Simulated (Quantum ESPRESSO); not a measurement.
# Bands by layer and vacuum level of bilayer TlF, part 5 of 11

Aim: the bands that angle-resolved photoemission would see on bilayer TlF, and the vacuum level.

Quantum ESPRESSO 7.5; DFT, PBE, plane waves, ultrasoft GBRV pseudopotentials, scalar-relativistic (the session's first sound run).

So far. Step 2 (The crystal that the slab is cut from): At this level the gap is 2.05 eV on the k-mesh of the self-consistent run, which can miss the band edges. Step 3 (Relaxing the atoms): Moves this large partly reflect the lattice, which isn't this functional's own: the parent crystal stands at 1.2 GPa.

## Step 6: Projected DOS and spectra (continued)

Sums over each group's atoms; left-over states aren't shared out by site. Site centres, by row:

| group | element | shell | occupied states | centre of occupied part (eV) | centre up to the window's top (eV) |
| --- | --- | --- | --- | --- | --- |
| layer 1 | Tl | 5d | 9.994 | -8.633 | -8.627 |
| layer 1 | Tl | 6s | 1.793 | -2.506 | -1.792 |
| layer 1 | Tl | 6p | 0.6837 | -4.982 | 3.941 |
| layer 1 | F | 2s | 1.908 | -19.96 | -18.92 |
| layer 1 | F | 2p | 5.59 | -1.939 | -1.546 |
| layer 2 | Tl | 5d | 9.994 | -8.633 | -8.627 |
| layer 2 | Tl | 6s | 1.793 | -2.506 | -1.792 |
| layer 2 | Tl | 6p | 0.6837 | -4.982 | 3.941 |
| layer 2 | F | 2s | 1.908 | -19.96 | -18.92 |
| layer 2 | F | 2p | 5.59 | -1.939 | -1.546 |

The broadened DOS, unweighted empty DOS by E, zero at the valence-band maximum; read off at these points:

E (eV), broadened DOS, unweighted empty DOS (states/eV/cell) and a bar:
```
    -0.95       0.00 
    -0.65       0.00 
    -0.45       0.00 
    -0.15       0.00 
    -0.05       0.00 
     0.15       0.00 
     0.35       0.00 
     0.65       0.00 
     0.95       0.00 
     1.15       0.00 
     1.45       0.00 
     1.75       0.00 
     1.95       0.00 
     2.25       0.00 
     2.55       0.00 
     2.75       0.00 
     3.05       0.01 
     3.25       0.07 #
     3.55       0.42 ###
     3.85       0.97 #######
     4.05       1.59 ###########
     4.35       2.77 ###################
     4.65       3.05 #####################
     4.75       3.07 #####################
     4.85       3.04 #####################
     5.15       2.45 #################
     5.45       2.78 ###################
     5.65       3.41 ########################
     5.95       3.90 ###########################
     6.15       4.28 ##############################
     6.25       4.18 #############################
     6.45       3.40 ########################
     6.75       2.91 ####################
```

The spectra weight each projected shell by its atomic cross section (Dirac–Hartree–Slater) and angular factor, for unpolarised light with the analyser at 54.7° from the beam. Broadening, on top of any smearing of the DOS itself: a Gaussian of 0.1 eV and a Lorentzian of 0.05 eV plus 0.03 times the binding energy (full widths). Each atom is damped by exp[−depth/(λ cos θ)], θ = 30° from the normal, λ from the universal curve. Curves are cut 10 eV under the photon energy, above any shell that the free atom's threshold puts out of reach, or at the lower edge of the window: 7.6 eV at 21.2 eV, 20.8 eV at 40.8 eV, 20.8 eV at 900 eV, 20.8 eV at 1486.7 eV and 20.8 eV at 8047.8 eV. Dipole terms alone, which is rough above 3 keV; no background, satellites or final-state effects.

Share of each shell in the spectrum's area (%), by photon energy:

| shell | 21.2 eV | 40.8 eV | 900 eV | 1486.7 eV | 8047.8 eV |
| --- | --- | --- | --- | --- | --- |
| Tl 5d | 0.0 | 83.9 | 83.8 | 89.6 | 89.4 |
| Tl 6s | 3.1 | 0.1 | 1.9 | 2.1 | 6.4 |
| Tl 6p | 2.9 | 0.1 | 0.3 | 0.3 | 0.9 |
| F 2s | 0.0 | 0.6 | 9.2 | 6.0 | 3.0 |
| F 2p | 94.0 | 15.3 | 4.8 | 1.9 | 0.2 |

## Step 7: Bands by layer

The bands are solved at chosen points on the fixed potential, and their plane-wave coefficients give each state's share by layer.

File bands.in:

```
&control
  calculation = 'bands'
  prefix = 'pes'
  outdir = './tmp'
  pseudo_dir = './pp'
  verbosity = 'high'
/
&system
  ibrav = 0
  nat = 4
  ntyp = 2
  ecutwfc = 40.0
  ecutrho = 200.0
  occupations = 'smearing'
  nbnd = 28
  smearing = 'fd'
  degauss = 0.00147
/
&electrons
  conv_thr = 2.4e-08
  mixing_beta = 0.3
  electron_maxstep = 120
  mixing_mode = 'local-TF'
  diago_full_acc = .true.
/
ATOMIC_SPECIES
Tl 204.3800 tl_pbe_v1.2.uspp.F.UPF
F 18.9984 f_pbe_v1.4.uspp.F.UPF
CELL_PARAMETERS angstrom
 3.803999890 0.000000000 0.000000000
 0.000000000 3.803999890 0.000000000
 0.000000000 0.000000000 18.059999200
ATOMIC_POSITIONS crystal
Tl 0.000000000 0.000000000 0.587230510
F 0.500000000 0.500000000 0.550218970
Tl 0.500000000 0.500000000 0.412769490
F 0.000000000 0.000000000 0.449781030
K_POINTS crystal
48
 0.50000000 0.50000000 0.00000000 1
 0.47500000 0.47500000 0.00000000 1
 0.45000000 0.45000000 0.00000000 1
 0.42500000 0.42500000 0.00000000 1
 0.40000000 0.40000000 0.00000000 1
 0.37500000 0.37500000 0.00000000 1
 ! [... 40 more points ...]
 0.50000000 0.42857143 0.00000000 1
 0.50000000 0.46428571 0.00000000 1
```

Started as:

```
$ OMP_NUM_THREADS=1 mpirun -n 4 pw.x -nk 4 -in bands.in > bands.out
```

The log of the run:

```text
[banner, memory and clock lines left out]
Program PWSCF v.7.5 starts

          URL

     Atomic positions and unit cell read from directory:
     ./tmp/pes.save/

     Message from routine setup:
     using ibrav=0 with symmetry is DISCOURAGED, use correct ibrav instead

     G-vector sticks info

     bravais-lattice index     =            0
     lattice parameter (alat)  =       7.1885  a.u.
     unit-cell volume          =    1763.5806 (a.u.)^3
     number of atoms/cell      =            4
     number of atomic types    =            2
     number of electrons       =        40.00
     number of Kohn-Sham states=           28
     kinetic-energy cutoff     =      40.0000  Ry
     charge density cutoff     =     200.0000  Ry
     Exchange-correlation=  SLA  PW   PBX  PBC
                           (   1   4   3   4   0   0   0)

     celldm(1)=   7.188518  celldm(2)=   0.000000  celldm(3)=   0.000000
     celldm(4)=   0.000000  celldm(5)=   0.000000  celldm(6)=   0.000000

     crystal axes: (cart. coord. in units of alat)
               a(1) = (   1.000000   0.000000   0.000000 )
               a(2) = (   0.000000   1.000000   0.000000 )
               a(3) = (   0.000000   0.000000   4.747634 )

     reciprocal axes: (cart. coord. in units 2 pi/alat)
               b(1) = (  1.000000  0.000000  0.000000 )
               b(2) = (  0.000000  1.000000  0.000000 )
               b(3) = (  0.000000  0.000000  0.210631 )

     PseudoPot. # 1 for Tl read from file:
     ./pp/tl_pbe_v1.2.uspp.F.UPF
     Pseudo is Ultrasoft + core correction, Zval = 13.0
     Generated by new atomic code, or converted to UPF format
     Using radial grid of  899 points,  6 beta functions with:
                l(1) =   0
                l(2) =   0
                l(3) =   1
                l(4) =   1
                l(5) =   2
                l(6) =   2
     Q(r) pseudized with  6 coefficients,  rinner =    1.100   1.100   1.100
                                                       1.100   1.100

     PseudoPot. # 2 for F  read from file:
     ./pp/f_pbe_v1.4.uspp.F.UPF
     Pseudo is Ultrasoft, Zval =  7.0
     Generated by new atomic code, or converted to UPF format
     Using radial grid of  799 points,  4 beta functions with:
                l(1) =   0
                l(2) =   0
                l(3) =   1
                l(4) =   1
     Q(r) pseudized with  8 coefficients,  rinner =    0.950   0.950   0.950

     atomic species   valence    mass     pseudopotential
     Tl               13.00   204.38000     Tl( 1.00)
     F                 7.00    18.99840     F ( 1.00)

     16 Sym. Ops., with inversion, found ( 8 have fractional translation)

                                    s                        frac. trans.

      isym =  1     identity

 cryst.   s( 1) = (     1          0          0      )
                  (     0          1          0      )
                  (     0          0          1      )

 cart.    s( 1) = (  1.0000000  0.0000000  0.0000000 )
                  (  0.0000000  1.0000000  0.0000000 )
                  (  0.0000000  0.0000000  1.0000000 )

      isym =  2     180 deg rotation - cart. axis [0,0,1]

 cryst.   s( 2) = (    -1          0          0      )
                  (     0         -1          0      )
                  (     0          0          1      )

 cart.    s( 2) = ( -1.0000000  0.0000000  0.0000000 )
                  (  0.0000000 -1.0000000  0.0000000 )
                  (  0.0000000  0.0000000  1.0000000 )

      isym =  3     180 deg rotation - cart. axis [0,1,0]

 cryst.   s( 3) = (    -1          0          0      )    f =(  0.5000000 )
                  (     0          1          0      )       ( -0.5000000 )
                  (     0          0         -1      )       (  0.0000000 )

 cart.    s( 3) = ( -1.0000000  0.0000000  0.0000000 )    f =(  0.5000000 )
                  (  0.0000000  1.0000000  0.0000000 )       ( -0.5000000 )
                  (  0.0000000  0.0000000 -1.0000000 )       (  0.0000000 )

      isym =  4     180 deg rotation - cart. axis [1,0,0]

 cryst.   s( 4) = (     1          0          0      )    f =( -0.5000000 )
                  (     0         -1          0      )       (  0.5000000 )
                  (     0          0         -1      )       (  0.0000000 )

 cart.    s( 4) = (  1.0000000  0.0000000  0.0000000 )    f =( -0.5000000 )
                  (  0.0000000 -1.0000000  0.0000000 )       (  0.5000000 )
                  (  0.0000000  0.0000000 -1.0000000 )       (  0.0000000 )

      isym =  5     180 deg rotation - cart. axis [1,1,0]

 cryst.   s( 5) = (     0          1          0      )    f =( -0.5000000 )
                  (     1          0          0      )       ( -0.5000000 )
                  (     0          0         -1      )       (  0.0000000 )

 cart.    s( 5) = (  0.0000000  1.0000000  0.0000000 )    f =( -0.5000000 )
                  (  1.0000000  0.0000000  0.0000000 )       ( -0.5000000 )
                  (  0.0000000  0.0000000 -1.0000000 )       (  0.0000000 )

      isym =  6     180 deg rotation - cart. axis [1,-1,0]

 cryst.   s( 6) = (     0         -1          0      )    f =(  0.5000000 )
                  (    -1          0          0      )       (  0.5000000 )
                  (     0          0         -1      )       (  0.0000000 )

 cart.    s( 6) = (  0.0000000 -1.0000000  0.0000000 )    f =(  0.5000000 )
                  ( -1.0000000  0.0000000  0.0000000 )       (  0.5000000 )
                  (  0.0000000  0.0000000 -1.0000000 )       (  0.0000000 )

      isym =  7      90 deg rotation - cart. axis [0,0,-1]

 cryst.   s( 7) = (     0         -1          0      )
                  (     1          0          0      )
                  (     0          0          1      )

 cart.    s( 7) = (  0.0000000  1.0000000  0.0000000 )
                  ( -1.0000000  0.0000000  0.0000000 )
                  (  0.0000000  0.0000000  1.0000000 )

      isym =  8      90 deg rotation - cart. axis [0,0,1]

 cryst.   s( 8) = (     0          1          0      )
                  (    -1          0          0      )
                  (     0          0          1      )

 cart.    s( 8) = (  0.0000000 -1.0000000  0.0000000 )
                  (  1.0000000  0.0000000  0.0000000 )
                  (  0.0000000  0.0000000  1.0000000 )

      isym =  9     inversion

 cryst.   s( 9) = (    -1          0          0      )    f =(  0.5000000 )
[...]
cart.    s( 9) = ( -1.0000000  0.0000000  0.0000000 )    f =(  0.5000000 )
[...]
isym = 10     inv. 180 deg rotation - cart. axis [0,0,1]

 cryst.   s(10) = (     1          0          0      )    f =( -0.5000000 )
[...]
k(   10) = (   0.2750000   0.2750000   0.0000000), wk =   0.0416667
        k(   11) = (   0.2500000   0.2500000   0.0000000), wk =   0.0416667
        k(   12) = (   0.2250000   0.2250000   0.0000000), wk =   0.0416667
        k(   13) = (   0.2000000   0.2000000   0.0000000), wk =   0.0416667
        k(   14) = (   0.1750000   0.1750000   0.0000000), wk =   0.0416667
        k(   15) = (   0.1500000   0.1500000   0.0000000), wk =   0.0416667
        k(   16) = (   0.1250000   0.1250000   0.0000000), wk =   0.0416667
[...]
cryst. coord.
[...]
k(   41) = (   0.5000000   0.2142857   0.0000000), wk =   0.0416667
        k(   42) = (   0.5000000   0.2500000   0.0000000), wk =   0.0416667
        k(   43) = (   0.5000000   0.2857143   0.0000000), wk =   0.0416667
        k(   44) = (   0.5000000   0.3214286   0.0000000), wk =   0.0416667
        k(   45) = (   0.5000000   0.3571429   0.0000000), wk =   0.0416667
        k(   46) = (   0.5000000   0.3928571   0.0000000), wk =   0.0416667
        k(   47) = (   0.5000000   0.4285714   0.0000000), wk =   0.0416667
        k(   48) = (   0.5000000   0.4642857   0.0000000), wk =   0.0416667

     Dense  grid:    84269 G-vectors     FFT dimensions: (  36,  36, 160)

     Smooth grid:    60353 G-vectors     FFT dimensions: (  30,  30, 144)

     Dynamical RAM for                 wfc:       3.22 MB

     Dynamical RAM for     wfc (w. buffer):       3.22 MB

     Dynamical RAM for           str. fact:       2.57 MB

     Dynamical RAM for           local pot:       0.00 MB

     Dynamical RAM for          nlocal pot:       5.98 MB

     Dynamical RAM for                qrad:       2.27 MB

     Dynamical RAM for          rho,v,vnew:       8.60 MB

     Dynamical RAM for           G-vectors:       5.28 MB

     Dynamical RAM for          h,s,v(r/c):       0.14 MB

     Dynamical RAM for          <psi|beta>:       0.02 MB

     Dynamical RAM for                 psi:       6.44 MB

     Dynamical RAM for                hpsi:       6.44 MB

     Dynamical RAM for                spsi:       6.44 MB

     Dynamical RAM for      wfcinit/wfcrot:       6.46 MB

     Dynamical RAM for           addusdens:      61.40 MB

     Check: negative core charge=   -0.000005

     The potential is recalculated from file :
     ./tmp/pes.save/charge-density

     negative rho (up, down):  1.064E-01 0.000E+00
     Starting wfcs are   26 randomized atomic wfcs +    2 random wfcs

     Band Structure Calculation
     Davidson diagonalization with overlap

     Computing kpt #:     1  of    12 on this pool

     Computing kpt #:     2  of    12 on this pool

     Computing kpt #:     3  of    12 on this pool

     Computing kpt #:     4  of    12 on this pool

     Computing kpt #:     5  of    12 on this pool

     Computing kpt #:     6  of    12 on this pool

     Computing kpt #:     7  of    12 on this pool

     Computing kpt #:     8  of    12 on this pool

     Computing kpt #:     9  of    12 on this pool

     Computing kpt #:    10  of    12 on this pool

     Computing kpt #:    11  of    12 on this pool

     Computing kpt #:    12  of    12 on this pool

     ethr =  6.00E-11,  avg # of iterations = 69.6

     End of band structure calculation

          k = 0.5000 0.5000 0.0000 (  7556 PWs)   bands (ev):

   -22.4587 -22.4587 -10.9442 -10.9442 -10.8583 -10.8583 -10.8119 -10.8119
   -10.7321 -10.7321 -10.6952 -10.6952  -4.9597  -4.9597  -4.8190  -4.8190
    -4.1686  -4.1686  -2.7455  -2.7455   3.1821   3.1821   3.2247   3.2247
     4.9207   4.9207   7.3565   7.3565

          k = 0.4750 0.4750 0.0000 (  7568 PWs)   bands (ev):

   -22.4594 -22.4583 -10.9442 -10.9437 -10.8592 -10.8573 -10.8118 -10.8115
   -10.7340 -10.7324 -10.6976 -10.6975  -5.0617  -4.9546  -4.8788  -4.7175
    -4.1654  -4.1207  -2.7443  -2.7293   3.1507   3.1937   3.2219   3.2349
     4.8931   4.9396   7.2007   7.3388

          k = 0.4500 0.4500 0.0000 (  7562 PWs)   bands (ev):

   -22.4615 -22.4570 -10.9442 -10.9419 -10.8616 -10.8544 -10.8109 -10.8104
   -10.7395 -10.7331 -10.7047 -10.7039  -5.2077  -5.0183  -4.9394  -4.5740
    -4.1561  -4.0169  -2.7404  -2.6820   3.0674   3.2153   3.2285   3.2655
     4.8106   4.9854   6.9350   7.2413

          k = 0.4250 0.4250 0.0000 (  7548 PWs)   bands (ev):

   -22.4649 -22.4550 -10.9435 -10.9392 -10.8646 -10.8500 -10.8093 -10.8092
   -10.7479 -10.7341 -10.7161 -10.7146  -5.3502  -5.1869  -4.9147  -4.4379
    -4.1410  -3.9076  -2.7339  -2.6082   2.9577   3.2098   3.2867   3.3166
     4.6759   5.0332   6.6331   7.0236

          k = 0.4000 0.4000 0.0000 (  7540 PWs)   bands (ev):

   -22.4696 -22.4523 -10.9418 -10.9354 -10.8675 -10.8448 -10.8085 -10.8073
   -10.7592 -10.7357 -10.7314 -10.7288  -5.4826  -5.3602  -4.8813  -4.3187
    -4.1209  -3.8148  -2.7255  -2.5177   2.8485   3.2128   3.3687   3.3887
     4.4960   5.0568   6.3029   6.7576

          k = 0.3750 0.3750 0.0000 (  7544 PWs)   bands (ev):

   -22.4756 -22.4490 -10.9385 -10.9308 -10.8701 -10.8396 -10.8086 -10.8049
[...]
4.2818   5.0366   5.9631   6.5030

          k = 0.3500 0.3500 0.0000 (  7550 PWs)   bands (ev):

[...]
4.0452   4.9655   5.6294   6.2791

          k = 0.3250 0.3250 0.0000 (  7536 PWs)   bands (ev):

[...]
3.7976   4.8541   5.3108   6.0825

          k = 0.3000 0.3000 0.0000 (  7528 PWs)   bands (ev):

[...]
3.9406   4.7290   5.0127   5.9011

          k = 0.2750 0.2750 0.0000 (  7534 PWs)   bands (ev):

[...]
4.1455   4.6240   4.7396   5.7268

          k = 0.2500 0.2500 0.0000 (  7522 PWs)   bands (ev):

[...]
4.3749   4.5012   4.5723   5.5624

          k = 0.2250 0.2250 0.0000 (  7520 PWs)   bands (ev):

[...]
4.5154   4.5903   4.6278   5.4241

          k = 0.2000 0.2000 0.0000 (  7520 PWs)   bands (ev):

[...]
4.6483   4.7687   4.9028   5.3524

          k = 0.1750 0.1750 0.0000 (  7520 PWs)   bands (ev):

[...]
4.6656   5.0443   5.1975   5.4142

          k = 0.1500 0.1500 0.0000 (  7522 PWs)   bands (ev):

[...]
4.8539   5.3405   5.5083   5.6176

          k = 0.1250 0.1250 0.0000 (  7530 PWs)   bands (ev):

[...]
4.9994   5.6547   5.8295   5.8979

[...]
k = 0.5000 0.2143 0.0000 (  7520 PWs)   bands (ev):

[...]
5.2651   5.2651   6.0000   6.0000

          k = 0.5000 0.2500 0.0000 (  7526 PWs)   bands (ev):

[...]
5.0354   5.0354   6.1469   6.1469

          k = 0.5000 0.2857 0.0000 (  7522 PWs)   bands (ev):

[...]
4.9058   4.9058   6.3152   6.3152

          k = 0.5000 0.3214 0.0000 (  7544 PWs)   bands (ev):

[...]
4.8620   4.8620   6.4992   6.4992

          k = 0.5000 0.3571 0.0000 (  7536 PWs)   bands (ev):

[...]
4.8652   4.8652   6.6931   6.6931

          k = 0.5000 0.3929 0.0000 (  7532 PWs)   bands (ev):

[...]
-10.7441 -10.7441 -10.7124 -10.7124  -5.3119  -5.3119  -4.6651  -4.6651
    -3.9894  -3.9894  -2.6672  -2.6672   2.9524   2.9524   3.4127   3.4127
     4.8849   4.8849   6.8907   6.8907

          k = 0.5000 0.4286 0.0000 (  7556 PWs)   bands (ev):

   -22.4592 -22.4592 -10.9432 -10.9432 -10.8579 -10.8579 -10.8105 -10.8105
   -10.7369 -10.7369 -10.7039 -10.7039  -5.1594  -5.1594  -4.7234  -4.7234
    -4.0728  -4.0728  -2.7101  -2.7101   3.0810   3.0810   3.3026   3.3026
     4.9044   4.9044   7.0847   7.0847

          k = 0.5000 0.4643 0.0000 (  7560 PWs)   bands (ev):

   -22.4589 -22.4589 -10.9439 -10.9439 -10.8583 -10.8583 -10.8116 -10.8116
   -10.7333 -10.7333 -10.6975 -10.6975  -5.0277  -5.0277  -4.7805  -4.7805
    -4.1412  -4.1412  -2.7366  -2.7366   3.1619   3.1619   3.2382   3.2382
     4.9167   4.9167   7.2619   7.2619

     XML data file, pseudopotentials, collected wavefunctions

                                        0.00s GPU  (     707 calls)
```

Elapsed: 27 s, on 4 MPI ranks of Intel Xeon 6975P-C (Granite Rapids), shared host.

A(k,E), total over k along the path and E. Zero: valence-band maximum.

Ten even steps from '0' (0.0 eV⁻¹) to '9' (5.0 eV⁻¹), each cell a mean:
```
543125796421112531220000025555
000335641112222153224555552000
446786212221112233331000014554
886433542012221023200000001578
000010014433333444400000154000
000000000123332100153235410000
000000000000000000003420000000
000000000000000000000000000000
000000000000000000000000000000
000000000000000000000000000000
000000000000000000000000000000
000000000000000000000000000000
011333322111111122355555553100
554333332222222223200000012455
000122222332123432333333321000
566666678889998999999888765655
654333333334443210000000245667
676200000000000000000000001466
001554322333333221000000255200
000001333332223345555555300000
000000000000000000000000000000
000000000000000000000000000000
```
Columns: k along the path (Å⁻¹) from 0 to 2.82; rows upwards: E (eV) from -5.55 to 7.11.

[end of part 5 of 11]

[Logs are printed without paths, hosts, clocks, repeated set-up lines and the standing remarks that a program may print on its own settings, such as how far it seeks lower states.]

[Hosts, paths, dates, database ids (printed as entryN), source tags and the programs' standing remarks are cut or masked in the printed files.]

[Maps of the electrostatic potential energy from the unnamed code leave out the sawtooth potential of an applied field or a dipole correction, so their vacuum need not be flat; work functions include it.]
